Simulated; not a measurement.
# SrAl2S4 (Cccm): V_S-Sb_Al, q = 0, part 2 of 2

How does the lattice of SrAl2S4 (Cccm) respond to V_S-Sb_Al at charge 0, and which states lie at the filling edge? The model is a cell of 56 host atoms with 1 site emptied and Sb put on another atom's site.

Plane-wave PAW DFT, PBEsol; relaxation and single points of a defect supercell.

So far: Set-up; Relaxing the atoms, PBEsol.

**3. Levels and charges at this geometry**

Level of this step: plane-wave PAW DFT, PBEsol; single point of a neutral defect supercell on the structure relaxed with PBEsol.

This run also reports how far each state near the gap is spread.

File q0.point/input.yaml:

```yaml
crystal:
  checkpoint: "../q0.relax.run"
  host: checkpoint
basis:
  ecutwfc: 420
  xc_grid: 2
hamiltonian:
  xc: pbesol
kpoints:
  mp_grid: { grid: [1, 1, 1], shift: [0.25, 0.25, 0.25] }
scf:
  occupations: { method: fixed }
  max_iter: 80
output:
  forces: true
  eigenvalues: true
  charged_corrections:
    epsilon: [5.15, 4.65, 4.64]
    static_epsilon: [9.32, 8.46, 7.92]
    defect_position: [0.40014, 0.519295, 0.855177]
  eigenstates: { localisation: true }
  populations: true
  band_densities: [{ bands: [v1, v1] }, { bands: [c1, c1] }]
  write_density: true
  write_potential: true
  volumetric_format: npy
checkpoint:
  read: "../q0.relax.run"
  write: "../q0.point.run"
  compress: false
  write_wavefunctions: false
  write_every: 100000
```

The run is started by

```sh
> dft run input.yaml --threads 4 --pin off --max-ram 6594MiB --backend cpu --events-out ev --progress --plain --runs-dir out
```

Numbers of over 12 decimals in the logs are rounded to 6 here.

Log:

```text
[...]
crystal.checkpoint: the structure is that of <dir>, a `relax` run, at its step 10: its result, under pbesol at a charge of 0 e; 55 atoms read, 0 with a starting moment; crystal.structure_sha256 for this input is
[...]
Crystal: 55 atoms, lattice volume = 1277.713 Å³
Basis set: ecut = 420 eV, 24919 PW (Γ), exchange–correlation on 200×162×160 points (8 copies of the dense FFT grid, shifted against one another)
Bands: 218, of which v1, the nominal top of the filled ones, is band 163 counted from 1 (162 counted from 0)
Symmetry: 1 space group operations
[...]
k-points: 1
[...]
SCF iter   1: F=—  HF=-69722.680388 eV  |F-HF|=—  |Δ(HF+E_count)|=         —  Δρ=2.03e-6  dr2=9.66e-8  ethr=9.38e-11  ⟨swp⟩=3.0  Hψ=526  notcnv=0
[...]
SCF iter   2: F=-69722.680388 eV  HF=-69722.680388 eV  |F-HF|=1.80e-8  |Δ(HF+E_count)|=   1.01e-8  Δρ=1.05e-6  dr2=2.11e-8  ethr=2.96e-11  ⟨swp⟩=9.0  Hψ=1295  notcnv=0
SCF 1 converged in 2 iterations: F = -69722.680388 eV  dr2 = 2.11e-8
[...]
SCF converged after 2 iterations
Free energy (F): -69722.680388 eV
[...]
Internal energy: -69722.680388 eV  (E = F + TS)
E sigma→0 (E₀):  -69722.680388 eV
Fermi energy:    6.181881 eV
[...]
--- Forces (eV/Å), atoms counted from 1 ---
  atom   1  Sr    -0.00226950    -0.00146351    -0.00547951
  atom   2  Sr    -0.00048824    -0.00176029     0.00147734
  [... 3 atoms left out ...]
  atom   6  Sr     0.00120192    -0.00716787    -0.00346035
  [... 2 atoms left out ...]
  atom   9  Al     0.00112256     0.00707645    -0.00111885
  [... 2 atoms left out ...]
  atom  12  Al    -0.00781628    -0.00751600     0.00242733
  [... 1 atom left out ...]
  atom  14  Sb     0.00440086     0.01342076    -0.00585597
  [... 10 atoms left out ...]
  atom  25  S      0.00685532     0.00351132     0.00657263
  atom  26  S     -0.00105584    -0.00442334    -0.00015564
  [... 3 atoms left out ...]
  atom  30  S     -0.00283385    -0.00081933     0.00038900
  [... 1 atom left out ...]
  atom  32  S     -0.00093704    -0.00996487    -0.00017256
  [... 15 atoms left out ...]
  atom  48  S      0.00144195     0.00376577     0.00114195
  atom  49  S      0.00200203     0.00140562     0.00295908
  [... 6 atoms left out ...]
  max |Σ_I F_I| component: 5.33e-5 eV/Å
--- Band table (eV) ---
[...]
--- Löwdin populations: 55 sites ---
  site symbol       q [e]
     0     Sr      8.3148
     1     Sr      8.3328
  [... 3 atoms left out ...]
     5     Sr      8.3214
  [... 2 atoms left out ...]
     8     Al      2.4860
  [... 2 atoms left out ...]
    11     Al      2.8001
  [... 1 atom left out ...]
    13     Sb     14.5296
  [... 10 atoms left out ...]
    24      S      6.7129
    25      S      6.5679
  [... 3 atoms left out ...]
    29      S      6.5482
  [... 1 atom left out ...]
    31      S      6.5651
  [... 15 atoms left out ...]
    47      S      6.5544
    48      S      6.5693
  [... 6 atoms left out ...]
  spilling = 0.012149 (of n_electrons = 326.000000)
--- Band densities, each state counted as filled ---
  window                                       electrons  max residual (eV)  cut levels
  bands: [v1, v1]                               2.000000             3.3e-9           0
  bands: [c1, c1]                               2.000000             6.3e-5           0
```

Elapsed: 13 s, on 4 threads of Arm Neoverse V2, shared host; peak memory 1.8 GiB; 49 s of CPU time.

From eigenstates.tsv, first k-point; energies on the run's zero. The participation number counts the atoms that a state is spread over, of 55; bands count from 0.

```
spin  band  energy (eV)  occupation  participation  largest share on  share
both   157        4.232        2.00           20.4               S54   0.12
both   158        4.293        2.00           30.4               S37   0.07
both   159        4.298        2.00           29.6               S37   0.07
both   160        4.346        2.00           13.8               S25   0.19
both   161        4.475        2.00            8.7               S25   0.30
both   162        6.182        2.00            6.8              Al12   0.22
both   163        7.288        0.00            6.1              Sb14   0.35
both   164        7.680        0.00            7.1              Sb14   0.31
both   165        8.403        0.00           24.9              Al12   0.12
both   166        8.450        0.00           39.9               Sr2   0.06
both   167        8.539        0.00           38.0               Sr6   0.07
```

Under PBEsol at one point at (¼, ¼, ¼), the highest filled state is spread over 7 of 55 atoms, and the lowest empty one, 1.11 eV above it, is spread over 6 of 55 atoms.

Valence electrons by atom (Löwdin), nearest atoms first, with the excess over far atoms of the same element, which can also hold differences between inequivalent host sites (the log counts sites from 0):

```
atom  distance from the centre (Å)  electrons  excess
Sb14                          0.56     14.530       -
Al12                          2.39      2.800   0.344
 S30                          2.59      6.548  -0.018
 S48                          2.60      6.554  -0.012
 S25                          3.35      6.713   0.147
 Sr6                          3.37      8.321   0.003
 S49                          3.37      6.569   0.003
 S32                          3.55      6.565  -0.001
```

Smooth density of the highest filled band in the bc plane at fractional x = 0.400, through the centre, with atoms of Sr and Al and Sb and S within 0.45 Å of it.

Values in units of 1e-2 Å⁻³, 13 rows by 16 columns, each cell a mean:
```
0.0 0.0 0.0 0.0 0.0 0.0 0.4 3.6 6.3 4.4 0.9 0.5 0.1 0.0 0.0 0.0
0.1 0.0 0.0 0.0 0.1 0.3 0.6 0.8 2.2 1.9 1.5 0.1 0.0 0.1 0.2 0.0
0.1 0.1 0.0 0.0 0.1 0.6 1.8 3.8 3.3 0.8 0.2 0.0 0.0 0.0 0.1 0.1
0.0 0.0 0.0 0.0 0.0 0.3 1.2 2.7 2.9 1.2 0.1 0.0 0.0 0.0 0.0 0.0
0.0 0.0 0.0 0.0 0.0 0.1 0.2 0.5 0.5 0.3 0.1 0.0 0.0 0.0 0.0 0.0
0.0 0.0 0.0 0.0 0.0 0.0 0.0 0.0 0.1 0.5 0.3 0.0 0.0 0.0 0.0 0.0
0.0 0.0 0.0 0.0 0.0 0.0 0.0 0.0 0.0 0.1 0.1 0.0 0.0 0.0 0.0 0.0
0.0 0.0 0.0 0.0 0.0 0.0 0.0 0.0 0.0 0.0 0.1 0.1 0.0 0.0 0.0 0.0
0.0 0.0 0.0 0.0 0.0 0.0 0.0 0.0 0.0 0.0 0.0 0.0 0.0 0.0 0.0 0.0
0.0 0.0 0.0 0.0 0.0 0.0 0.0 0.0 0.0 0.0 0.0 0.0 0.0 0.0 0.0 0.0
0.0 0.0 0.0 0.0 0.0 0.0 0.0 0.0 0.0 0.1 0.3 0.4 0.1 0.1 0.1 0.1
0.0 0.0 0.0 0.0 0.0 0.0 0.1 0.0 0.3 2.3 1.5 0.6 0.3 0.3 0.5 0.4
0.0 0.0 0.0 0.0 0.0 0.0 0.4 1.5 1.4 2.8 6.4 1.1 0.1 0.1 0.1 0.0
```
Columns run along b (12.0 Å), rows up along c (11.9 Å). Atoms in or near the plane, at fractional coordinates: Sr at (0.89, 0.13), Sr at (0.86, 0.63), Al at (0.63, 0.38), Sb at (0.54, 0.89), Al at (0.13, 0.37), Al at (0.13, 0.86), S at (0.92, 0.34), S at (0.92, 0.83), S at (0.42, 0.34).

Smooth density of the lowest empty band in the bc plane at fractional x = 0.400, through the centre, with atoms of Sr and Al and Sb and S within 0.45 Å of it.

Values in units of 1e-2 Å⁻³, 13 rows by 16 columns, each cell a mean:
```
0.0 0.0 0.0 0.0 0.0 0.1 0.2 0.7 2.0 0.9 0.1 0.0 0.0 0.0 0.0 0.0
0.0 0.0 0.0 0.0 0.0 0.0 0.2 1.2 4.6 1.5 0.2 0.0 0.0 0.0 0.0 0.1
0.0 0.0 0.0 0.0 0.0 0.0 0.3 1.9 4.9 3.9 0.8 0.0 0.0 0.0 0.0 0.0
0.0 0.0 0.0 0.0 0.0 0.0 0.1 0.5 1.3 1.1 0.3 0.0 0.1 0.1 0.0 0.0
0.0 0.0 0.0 0.0 0.0 0.0 0.0 0.1 0.1 0.1 0.0 0.0 0.1 0.1 0.0 0.0
0.0 0.0 0.0 0.0 0.0 0.0 0.0 0.0 0.0 0.1 0.1 0.0 0.0 0.2 0.1 0.0
0.0 0.0 0.0 0.0 0.0 0.0 0.0 0.0 0.0 0.0 0.0 0.0 0.0 0.0 0.0 0.0
0.0 0.0 0.0 0.0 0.0 0.0 0.0 0.0 0.0 0.0 0.0 0.0 0.0 0.0 0.0 0.0
0.0 0.0 0.0 0.0 0.0 0.0 0.0 0.0 0.0 0.0 0.0 0.0 0.0 0.0 0.0 0.0
0.0 0.0 0.0 0.0 0.0 0.0 0.0 0.0 0.0 0.0 0.0 0.0 0.0 0.0 0.0 0.0
0.0 0.0 0.0 0.0 0.0 0.0 0.0 0.0 0.0 0.0 0.0 0.0 0.0 0.0 0.0 0.0
0.0 0.0 0.0 0.0 0.0 0.0 0.1 0.1 0.0 0.0 0.1 0.0 0.0 0.0 0.0 0.0
0.0 0.0 0.0 0.0 0.0 0.1 0.3 0.7 0.7 0.2 0.1 0.1 0.0 0.0 0.0 0.0
```
Columns run along b (12.0 Å), rows up along c (11.9 Å). Atoms in or near the plane, at fractional coordinates: Sr at (0.89, 0.13), Sr at (0.86, 0.63), Al at (0.63, 0.38), Sb at (0.54, 0.89), Al at (0.13, 0.37), Al at (0.13, 0.86), S at (0.92, 0.34), S at (0.92, 0.83), S at (0.42, 0.34).

Valence density in the bc plane at fractional x = 0.400, through the centre, with atoms of Sr and Al and Sb and S within 0.45 Å of it. It is the smooth field of the valence electrons, not physical close to the nuclei.

Ten steps, logarithmic in the rise over the least value, from '0' (0 e/Å³) to '9' (17 e/Å³), each cell a mean:
```
0122333210000001233321111000011110
1112222100000012468742100000122222
2211111000000012489963100000134443
3210011100000001257752100000134334
3211111100000001122321110000123444
2111111100000000011111000000012333
1000000000000000000000000011211111
0000000000000000000000000124543200
0111110000000000001111110135655410
1123321100000000001233221125555421
1234443100000000001234331112444310
1133443210000000001233331100111100
0122332100000110001122221000011110
1112221100012222211111110000123322
2210111000023444322100110001234443
3210011000023433432100111000234334
3211111100012344432111111000123444
2111111100001233321101111000012332
0000000000000011110000000001111111
0000000000000000000001100013443210
0011110000000000000122211124565420
1123332100000000001123332113566531
1234443210000000001123332111344421
0123443210000000111122222100112110
```
Columns run along b (12.0 Å), rows up along c (11.9 Å). Atoms in or near the plane, at fractional coordinates: Sr at (0.89, 0.13), Sr at (0.86, 0.63), Al at (0.63, 0.38), Sb at (0.54, 0.89), Al at (0.13, 0.37), Al at (0.13, 0.86), S at (0.92, 0.34), S at (0.92, 0.83), S at (0.42, 0.34).

From the caveats of place-levels on the PBEsol run of this state at one point at (¼, ¼, ¼), each cut to its opening words:

- charge 0: the far atoms show a dipole or second moment of the defect's charge, for which the correction takes or leaves out 0.649 eV: further moments aren't read, and [...]

**4. What came out**

| Property | Result |
| --- | --- |
| charge | 0 |
| total moment | none, the run has no spin polarisation |
| energy gained in the first finished relaxation of this state as set up | 4.26 eV, from the randomly displaced start |
| largest displacement from the ideal sites | 0.75 Å |
| atoms nearest to the centre | Sb 0.56, Al 2.39, S 2.59, S 2.60, S 3.35, Sr 3.37, S 3.37 Å |
| highest filled state at the first k-point | spread over 7 of 55 atoms |
| lowest empty state at the first k-point | 1.11 eV above it, spread over 6 of 55 atoms |

**Reading.** At charge 0 the cell relaxes by 4.26 eV from its start (a figure that depends in part on that start) in its first finished relaxation; after the last one (PBEsol) atoms stand up to 0.75 Å from the ideal sites; at the first k-point the highest filled state is spread over 7 of 55 atoms and the lowest empty one lies 1.11 eV above it. place-levels (PBEsol) holds charge 0 at 0 μB (lowest) and 2 μB (0.27 eV over the lowest), and puts (+1/0) at 1.73 eV (no change of the lowest state) and (0/−1) at 2.04 eV above the valence top, with a gap of 3.80 eV. The energy fell by 4.256 eV from the randomly displaced start; against the sites as typed, Sb14 ends farthest off, by 0.75 Å, once the mean shift is taken out. What this leaves open: one k-point off the zone centre stands for the whole zone; PBEsol makes the gap too small and tends to spread out bound carriers; spin–orbit coupling, which can matter with heavy atoms, is left out.

[Logs are printed without paths, hosts, clocks, repeated set-up lines and the standing remarks that a program may print on its own settings, such as how far it seeks lower states.]

[Hosts, paths, dates, database ids (printed as entryN), source tags and the programs' standing remarks are cut or masked in the printed files.]

[A defect's name tells the site on which it was built; relaxed atoms can leave that site.]

[For some hosts the program warned that the k-mesh of the response run may be too coarse for force constants and the static dielectric constant; such warnings are not shown here.]
